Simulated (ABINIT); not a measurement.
# InP (F-43m): a self-consistent loop beyond G0W0, cycle by cycle, part 3 of 3

How far does self-consistency move the gap of InP (F-43m)?

ABINIT 10.8.3; LDA and many-body steps on it, plane waves. Known limits of the many-body steps: not at the basis limit; mesh may overstate the screening; screening runs away on this mesh; no spin-orbit coupling; coarse k mesh.

So far. Step 11 (QSGW, cycle 3): Against the cycle before, the gap moves by −0.048 eV.

### Step 14. QSGW, cycle 4

This step: QSGW on LDA, plane waves, norm-conserving pseudopotentials.

run.abi reads:

```
acell 3*1.0 Angstrom
rprim 
  -0.000000000000 2.934350000000 2.934350000000
  2.934350000000 -0.000000000000 2.934350000000
  2.934350000000 2.934350000000 -0.000000000000
ntypat 2
znucl 49 15
natom 2
typat 1 2
xred 
  0.000000000000 0.000000000000 0.000000000000
  0.250000000000 0.250000000000 0.250000000000
pp_dirpath "pseudos"
pseudos "In.upf, P.upf"
ecut 33
ngkpt 4 4 4
nshiftk 1
shiftk 0 0 0
kptopt 1
chksymbreak 0
istwfk *1
occopt 1
irdwfk 1
optdriver 4
nband 163
gwcalctyp 28
ecutsigx 33
symsigma 0
nkptgw 8
kptgw 
  0.0000000000 0.0000000000 0.0000000000
  0.2500000000 0.0000000000 0.0000000000
  0.5000000000 0.0000000000 0.0000000000
  0.2500000000 0.2500000000 0.0000000000
  0.5000000000 0.2500000000 0.0000000000
  -0.2500000000 0.2500000000 0.0000000000
  0.5000000000 0.5000000000 0.0000000000
  -0.2500000000 0.5000000000 0.2500000000
bdgw 
  11 23
  11 23
  11 23
  11 23
  11 23
  11 23
  11 23
  11 23
ecuteps 8.3
irdscr 1
ppmodel 1
irdqps 1
rhoqpmix 0.3
indata_prefix "in"
outdata_prefix "out"
tmpdata_prefix "tmp"
```

The run is started by

```
OMP_NUM_THREADS=1 mpirun -n 4 abinit run.abi > log
```

Log:

```text
.Version 10.8.3 of ABINIT. v10.8.2 released Aug 2026.

 Symmetries : space group F-4 3 m (#216); Bravais cF (face-center cubic)
[... echo of the input left out ...]
== DATASET  1 ==================================================================
-   mpi_nproc: 4, omp_nthreads: 1 (-1 if OMP is not activated)

--- !DatasetInfo
iteration_state: {dtset: 1, }
dimensions: {natom: 2, nkpt: 8, mband: 163, nsppol: 1, nspinor: 1, nspden: 1, mpw: 3119, }
cutoff_energies: {ecut:  33.0, pawecutdg:  -1.0, }
[...]
.  kptgw no:  3; Maximum DeltaE = (  -0.017  -0.000) for band index:  2
[...]
.  kptgw no:  7; Maximum DeltaE = (   0.038  -0.000) for band index: 13
.  kptgw no:  8; Maximum DeltaE = (   0.036   0.000) for band index: 12

== END DATASET(S) ==============================================================
================================================================================

 -outvars: echo values of variables after computation  --------
           etotal      0.0000000000E+00
            nband         163
             nkpt           8
          spgroup         216
 [... the other variables as echoed above ...]

 Calculation completed.
```

Wall time 9.7 min (4 MPI ranks of Arm Neoverse V2, shared host); peak memory 1.6 GiB; 39 min of CPU time.

This step gave:

```yaml
quasiparticle_gap_on_the_mesh: 1.556 eV
gap_of_the_density_functional_on_the_mesh: 0.4573 eV
k_of_the_valence_top: 0, 0, 0
k_of_the_conduction_bottom: 0, 0, 0
least_direct_quasiparticle_gap_on_the_computed_points: 1.556 eV
```

Against the cycle before, the gap moves by −0.065 eV.

### Step 15. Screening, 4×4×4 mesh, 163 bands, screening to 225.9 eV

This step: RPA screening on LDA, plane waves, norm-conserving pseudopotentials.

run.abi reads:

```
acell 3*1.0 Angstrom
rprim 
  -0.000000000000 2.934350000000 2.934350000000
  2.934350000000 -0.000000000000 2.934350000000
  2.934350000000 2.934350000000 -0.000000000000
ntypat 2
znucl 49 15
natom 2
typat 1 2
xred 
  0.000000000000 0.000000000000 0.000000000000
  0.250000000000 0.250000000000 0.250000000000
pp_dirpath "pseudos"
pseudos "In.upf, P.upf"
ecut 33
ngkpt 4 4 4
nshiftk 1
shiftk 0 0 0
kptopt 1
chksymbreak 0
istwfk *1
occopt 1
irdwfk 1
optdriver 3
nband 163
ecuteps 8.3
inclvkb 2
awtr 1
symchi 1
gwcalctyp 28
mbpt_sciss 1.044 eV
nqptdm 1
qptdm 
  0 0 0
indata_prefix "in"
outdata_prefix "out"
tmpdata_prefix "tmp"
```

Log:

```text
.Version 10.8.3 of ABINIT. v10.8.2 released Aug 2026.

 Symmetries : space group F-4 3 m (#216); Bravais cF (face-center cubic)
[... echo of the input left out ...]
== DATASET  1 ==================================================================
-   mpi_nproc: 4, omp_nthreads: 1 (-1 if OMP is not activated)

--- !DatasetInfo
iteration_state: {dtset: 1, }
dimensions: {natom: 2, nkpt: 8, mband: 163, nsppol: 1, nspinor: 1, nspden: 1, mpw: 3119, }
cutoff_energies: {ecut:  33.0, pawecutdg:  -1.0, }
[...]
[... chi0 elements left out ...]
 For q-point:  0.000010 0.000020 0.000030
  dielectric constant =  47.2734
  dielectric constant without local fields =  48.8785

  Average fulfillment of the sum rule on Im[epsilon] for q-point    1 :     75.50  [%]
[... wings left out ...]
== END DATASET(S) ==============================================================
================================================================================

 -outvars: echo values of variables after computation  --------
           etotal      0.0000000000E+00
            nband         163
             nkpt           8
          spgroup         216
 [... the other variables as echoed above ...]

 Calculation completed.
```

The job ended after 9.3 s (4 MPI ranks; peak memory 1.2 GiB).

This step gave:

- ε∞ with local fields, on this mesh, along the program's q direction: 47.27
- the same without local fields: 48.88
- plasma frequency: 26.64 eV
- plane waves in the screening matrix: 387

This screening uses the functional's bands under a rigid shift, the mean opening of the cycle before.

### Step 16. Screening, 4×4×4 mesh, 163 bands, screening to 225.9 eV

This step: RPA screening on LDA from quasiparticle energies and orbitals, plane waves, norm-conserving pseudopotentials.

Edit run.abi of step 15 so:

```diff
@@ -29,7 +29,13 @@
 symchi 1
+irdqps 1
 gwcalctyp 28
-mbpt_sciss 1.044 eV
-nqptdm 1
+nqptdm 7
 qptdm 
-  0 0 0
+  0.2500000000 0.0000000000 0.0000000000
+  0.5000000000 0.0000000000 0.0000000000
+  0.2500000000 0.2500000000 0.0000000000
+  0.5000000000 0.2500000000 0.0000000000
+  -0.2500000000 0.2500000000 0.0000000000
+  0.5000000000 0.5000000000 0.0000000000
+  -0.2500000000 0.5000000000 0.2500000000
 indata_prefix "in"
```

mrgscr.stdin reads:

```
2
merged
q0_SCR
out_SCR
1
```

The run is started by

```
OMP_NUM_THREADS=1 mpirun -n 4 abinit run.abi > log; mrgscr < mrgscr.stdin
```

Log:

```text
.Version 10.8.3 of ABINIT. v10.8.2 released Aug 2026.

 Symmetries : space group F-4 3 m (#216); Bravais cF (face-center cubic)
[... echo of the input left out ...]
== DATASET  1 ==================================================================
-   mpi_nproc: 4, omp_nthreads: 1 (-1 if OMP is not activated)

--- !DatasetInfo
iteration_state: {dtset: 1, }
dimensions: {natom: 2, nkpt: 8, mband: 163, nsppol: 1, nspinor: 1, nspden: 1, mpw: 3119, }
cutoff_energies: {ecut:  33.0, pawecutdg:  -1.0, }
[...]
q-point number  1        q = ( 0.250000, 0.000000, 0.000000) [r.l.u.]
--------------------------------------------------------------------------------
[... chi0 elements left out ...]
  Average fulfillment of the sum rule on Im[epsilon] for q-point    2 :     86.48  [%]

--------------------------------------------------------------------------------
  q-point number  2        q = ( 0.500000, 0.000000, 0.000000) [r.l.u.]
--------------------------------------------------------------------------------
[... chi0 elements left out ...]
  Average fulfillment of the sum rule on Im[epsilon] for q-point    3 :     81.17  [%]

 [... 5 further q-points ...]
```

Wall time 55 s (4 MPI ranks); peak memory 1.2 GiB.

Numbers from this step:

```yaml
plasma_frequency: 26.64 eV
plane_waves_in_the_screening_matrix: 387
```

This screening reads the quasiparticle levels of the cycle before.

### Step 17. QSGW, cycle 5

This step: QSGW on LDA, plane waves, norm-conserving pseudopotentials.

Edit run.abi of step 16 so:

```diff
@@ -23,12 +23,10 @@
 irdwfk 1
-optdriver 3
+optdriver 4
 nband 163
-ecuteps 8.3
-inclvkb 2
-awtr 1
-symchi 1
-irdqps 1
 gwcalctyp 28
-nqptdm 7
-qptdm 
+ecutsigx 33
+symsigma 0
+nkptgw 8
+kptgw 
+  0.0000000000 0.0000000000 0.0000000000
   0.2500000000 0.0000000000 0.0000000000
@@ -40,2 +38,16 @@
   -0.2500000000 0.5000000000 0.2500000000
+bdgw 
+  11 23
+  11 23
+  11 23
+  11 23
+  11 23
+  11 23
+  11 23
+  11 23
+ecuteps 8.3
+irdscr 1
+ppmodel 1
+irdqps 1
+rhoqpmix 0.3
 indata_prefix "in"
```

The run is started by

```
OMP_NUM_THREADS=1 mpirun -n 4 abinit run.abi > log
```

Log:

```text
.Version 10.8.3 of ABINIT. v10.8.2 released Aug 2026.

 Symmetries : space group F-4 3 m (#216); Bravais cF (face-center cubic)
[... echo of the input left out ...]
== DATASET  1 ==================================================================
-   mpi_nproc: 4, omp_nthreads: 1 (-1 if OMP is not activated)

--- !DatasetInfo
iteration_state: {dtset: 1, }
dimensions: {natom: 2, nkpt: 8, mband: 163, nsppol: 1, nspinor: 1, nspden: 1, mpw: 3119, }
cutoff_energies: {ecut:  33.0, pawecutdg:  -1.0, }
[...]
.  kptgw no:  3; Maximum DeltaE = (   0.006   0.001) for band index: 11
[...]
.  kptgw no:  7; Maximum DeltaE = (   0.017  -0.000) for band index: 13
.  kptgw no:  8; Maximum DeltaE = (   0.017   0.000) for band index: 12

== END DATASET(S) ==============================================================
================================================================================

 -outvars: echo values of variables after computation  --------
           etotal      0.0000000000E+00
            nband         163
             nkpt           8
          spgroup         216
 [... the other variables as echoed above ...]

 Calculation completed.
```

The job ended after 9.5 min (4 MPI ranks; peak memory 1.6 GiB).

This step gave:

| Quantity | Value |
| --- | --- |
| quasiparticle gap on the mesh | 1.522 eV |
| gap of the density functional on the mesh | 0.4573 eV |
| k of the valence top | 0, 0, 0 |
| k of the conduction bottom | 0, 0, 0 |
| least direct quasiparticle gap on the computed points | 1.522 eV |

Against the cycle before, the gap moves by −0.034 eV.

### Step 18. Screening, 4×4×4 mesh, 163 bands, screening to 225.9 eV

This step: RPA screening on LDA, plane waves, norm-conserving pseudopotentials.

run.abi reads:

```
acell 3*1.0 Angstrom
rprim 
  -0.000000000000 2.934350000000 2.934350000000
  2.934350000000 -0.000000000000 2.934350000000
  2.934350000000 2.934350000000 -0.000000000000
ntypat 2
znucl 49 15
natom 2
typat 1 2
xred 
  0.000000000000 0.000000000000 0.000000000000
  0.250000000000 0.250000000000 0.250000000000
pp_dirpath "pseudos"
pseudos "In.upf, P.upf"
ecut 33
ngkpt 4 4 4
nshiftk 1
shiftk 0 0 0
kptopt 1
chksymbreak 0
istwfk *1
occopt 1
irdwfk 1
optdriver 3
nband 163
ecuteps 8.3
inclvkb 2
awtr 1
symchi 1
gwcalctyp 28
mbpt_sciss 1.014 eV
nqptdm 1
qptdm 
  0 0 0
indata_prefix "in"
outdata_prefix "out"
tmpdata_prefix "tmp"
```

Log:

```text
.Version 10.8.3 of ABINIT. v10.8.2 released Aug 2026.

 Symmetries : space group F-4 3 m (#216); Bravais cF (face-center cubic)
[... echo of the input left out ...]
== DATASET  1 ==================================================================
-   mpi_nproc: 4, omp_nthreads: 1 (-1 if OMP is not activated)

--- !DatasetInfo
iteration_state: {dtset: 1, }
dimensions: {natom: 2, nkpt: 8, mband: 163, nsppol: 1, nspinor: 1, nspden: 1, mpw: 3119, }
cutoff_energies: {ecut:  33.0, pawecutdg:  -1.0, }
[...]
[... chi0 elements left out ...]
 For q-point:  0.000010 0.000020 0.000030
  dielectric constant =  48.0439
  dielectric constant without local fields =  49.6850

  Average fulfillment of the sum rule on Im[epsilon] for q-point    1 :     75.45  [%]
[... wings left out ...]
== END DATASET(S) ==============================================================
================================================================================

 -outvars: echo values of variables after computation  --------
           etotal      0.0000000000E+00
            nband         163
             nkpt           8
          spgroup         216
 [... the other variables as echoed above ...]

 Calculation completed.
```

The job ended after 9.4 s (4 MPI ranks; peak memory 1.2 GiB; 37 s of CPU time).

Numbers from this step:

* ε∞ with local fields, on this mesh, along the program's q direction: 48.04
* the same without local fields: 49.69
* plasma frequency: 26.64 eV
* plane waves in the screening matrix: 387

This screening uses the functional's bands under a rigid shift, the mean opening of the cycle before.

### Step 19. Screening, 4×4×4 mesh, 163 bands, screening to 225.9 eV

This step: RPA screening on LDA from quasiparticle energies and orbitals, plane waves, norm-conserving pseudopotentials.

Edit run.abi of step 18 so:

```diff
@@ -29,7 +29,13 @@
 symchi 1
+irdqps 1
 gwcalctyp 28
-mbpt_sciss 1.014 eV
-nqptdm 1
+nqptdm 7
 qptdm 
-  0 0 0
+  0.2500000000 0.0000000000 0.0000000000
+  0.5000000000 0.0000000000 0.0000000000
+  0.2500000000 0.2500000000 0.0000000000
+  0.5000000000 0.2500000000 0.0000000000
+  -0.2500000000 0.2500000000 0.0000000000
+  0.5000000000 0.5000000000 0.0000000000
+  -0.2500000000 0.5000000000 0.2500000000
 indata_prefix "in"
```

mrgscr.stdin is that of step 16.

The run is started by

```
OMP_NUM_THREADS=1 mpirun -n 4 abinit run.abi > log; mrgscr < mrgscr.stdin
```

Log:

```text
.Version 10.8.3 of ABINIT. v10.8.2 released Aug 2026.

 Symmetries : space group F-4 3 m (#216); Bravais cF (face-center cubic)
[... echo of the input left out ...]
== DATASET  1 ==================================================================
-   mpi_nproc: 4, omp_nthreads: 1 (-1 if OMP is not activated)

--- !DatasetInfo
iteration_state: {dtset: 1, }
dimensions: {natom: 2, nkpt: 8, mband: 163, nsppol: 1, nspinor: 1, nspden: 1, mpw: 3119, }
cutoff_energies: {ecut:  33.0, pawecutdg:  -1.0, }
[...]
q-point number  1        q = ( 0.250000, 0.000000, 0.000000) [r.l.u.]
--------------------------------------------------------------------------------
[... chi0 elements left out ...]
  Average fulfillment of the sum rule on Im[epsilon] for q-point    2 :     86.45  [%]

--------------------------------------------------------------------------------
  q-point number  2        q = ( 0.500000, 0.000000, 0.000000) [r.l.u.]
--------------------------------------------------------------------------------
[... chi0 elements left out ...]
  Average fulfillment of the sum rule on Im[epsilon] for q-point    3 :     81.15  [%]

 [... 5 further q-points ...]
```

It took 53 s on 4 MPI ranks; peak memory 1.2 GiB; 3.5 min of CPU time.

Numbers from this step:

| Item | Value |
| --- | --- |
| plasma frequency | 26.64 eV |
| plane waves in the screening matrix | 387 |

This screening reads the quasiparticle levels of the cycle before.

### Step 20. QSGW, cycle 6

This step: QSGW on LDA, plane waves, norm-conserving pseudopotentials.

Edit run.abi of step 19 so:

```diff
@@ -23,12 +23,10 @@
 irdwfk 1
-optdriver 3
+optdriver 4
 nband 163
-ecuteps 8.3
-inclvkb 2
-awtr 1
-symchi 1
-irdqps 1
 gwcalctyp 28
-nqptdm 7
-qptdm 
+ecutsigx 33
+symsigma 0
+nkptgw 8
+kptgw 
+  0.0000000000 0.0000000000 0.0000000000
   0.2500000000 0.0000000000 0.0000000000
@@ -40,2 +38,16 @@
   -0.2500000000 0.5000000000 0.2500000000
+bdgw 
+  11 23
+  11 23
+  11 23
+  11 23
+  11 23
+  11 23
+  11 23
+  11 23
+ecuteps 8.3
+irdscr 1
+ppmodel 1
+irdqps 1
+rhoqpmix 0.3
 indata_prefix "in"
```

The run is started by

```
OMP_NUM_THREADS=1 mpirun -n 4 abinit run.abi > log
```

Log:

```text
.Version 10.8.3 of ABINIT. v10.8.2 released Aug 2026.

 Symmetries : space group F-4 3 m (#216); Bravais cF (face-center cubic)
[... echo of the input left out ...]
== DATASET  1 ==================================================================
-   mpi_nproc: 4, omp_nthreads: 1 (-1 if OMP is not activated)

--- !DatasetInfo
iteration_state: {dtset: 1, }
dimensions: {natom: 2, nkpt: 8, mband: 163, nsppol: 1, nspinor: 1, nspden: 1, mpw: 3119, }
cutoff_energies: {ecut:  33.0, pawecutdg:  -1.0, }
[...]
.  kptgw no:  3; Maximum DeltaE = (  -0.001   0.000) for band index: 11
[...]
.  kptgw no:  7; Maximum DeltaE = (   0.005  -0.000) for band index: 12
.  kptgw no:  8; Maximum DeltaE = (  -0.007  -0.000) for band index:  1

== END DATASET(S) ==============================================================
================================================================================

 -outvars: echo values of variables after computation  --------
           etotal      0.0000000000E+00
            nband         163
             nkpt           8
          spgroup         216
 [... the other variables as echoed above ...]

 Calculation completed.
```

The job ended after 9.4 min (4 MPI ranks; peak memory 1.6 GiB; 38 min of CPU time).

This step gave:

* quasiparticle gap on the mesh: 1.509 eV
* gap of the density functional on the mesh: 0.4573 eV
* k of the valence top: 0, 0, 0
* k of the conduction bottom: 0, 0, 0
* least direct quasiparticle gap on the computed points: 1.509 eV

Against the cycle before, the gap moves by −0.013 eV.

### Step 21. Side by side

Times are wall times on 4 MPI ranks of Arm Neoverse V2, shared host, good to a factor of about two. A run's time includes the screening step that it read.

```csv
run,mesh,bands,screening cutoff (eV),DFT gap (eV),gap on the mesh (eV),direct (eV),ε∞ used,time
G0W0,4×4×4,163,225.9,0.457,1.309,1.309,125.31,1.7 min
"QSGW, cycle 1",4×4×4,163,225.9,0.457,1.521,1.521,125.31,11 min
"QSGW, cycle 2",4×4×4,163,225.9,0.457,1.669,1.669,48.12,11 min
"QSGW, cycle 3",4×4×4,163,225.9,0.457,1.621,1.621,44.99,10 min
"QSGW, cycle 4",4×4×4,163,225.9,0.457,1.556,1.556,45.91,11 min
"QSGW, cycle 5",4×4×4,163,225.9,0.457,1.522,1.522,47.27,11 min
"QSGW, cycle 6",4×4×4,163,225.9,0.457,1.509,1.509,48.04,10 min
```

### Step 22. Outcome

| Item | Value |
| --- | --- |
| G0W0 | 1.309 eV |
| QSGW, cycle 1 | 1.521 eV |
| QSGW, cycle 2 | 1.669 eV |
| QSGW, cycle 3 | 1.621 eV |
| QSGW, cycle 4 | 1.556 eV |
| QSGW, cycle 5 | 1.522 eV |
| QSGW, cycle 6 | 1.509 eV |
| known limits | not at the basis limit; mesh may overstate the screening; screening runs away on this mesh; no spin-orbit coupling; coarse k mesh |

What this shows: Only the bands that the input lists are updated; the others, empty or deep, keep the functional's energies or take a rigid shift. QSGW ends at 1.51 eV, +0.20 eV from G0W0, after 6 cycles that took 62 min beside the first screening; the last moved the gap by 0.013 eV. Bands and cutoff are finite, so the gap is not at the basis limit. The miss can reach some tenths of an eV and take either sign; the mesh is an error of its own. The 4×4×4 mesh is coarse for this cell, which bears on the long-range parts of exchange and screening. For the LDA start: The RPA ε∞ on this mesh reaches over 25; with a narrow direct gap a coarse mesh can overstate it, and the correction is then too small. For the LDA start: On this mesh the RPA ε∞ passes 90, more than nearly any semiconductor shows; a coarse mesh does this where one point with a narrow direct gap carries much weight. The screening is then too strong, and the G0W0 gap should not be taken as the material's. In the updated screening the q = 0 part is built from Kohn-Sham bands under a rigid shift, the other q from the quasiparticle levels. The many-body steps are scalar-relativistic: spin-orbit coupling is not in them.

[Paths, hosts, dates, memory and timing lines, banners, echoed tables and standing remarks are left out of the program output.]

[Logs are printed without paths, hosts, clocks, repeated set-up lines and the standing remarks that a program may print on its own settings, such as how far it seeks lower states.]

[Runs of the session that timed out or met a known fault of the program may be left out.]

[Hosts, paths, dates, database ids (printed as entryN), source tags and the programs' standing remarks are cut or masked in the printed files.]

[G0W0 gaps are taken among the corrected bands and points alone; a level outside them can change the order at an edge.]

[Where the unnamed code stands beside ABINIT at settings called matched, ABINIT's density can come from a denser mesh and the files from another edition; pairs whose starting gaps differed by over 0.03 eV were left out, so agreement reads better than it is.]
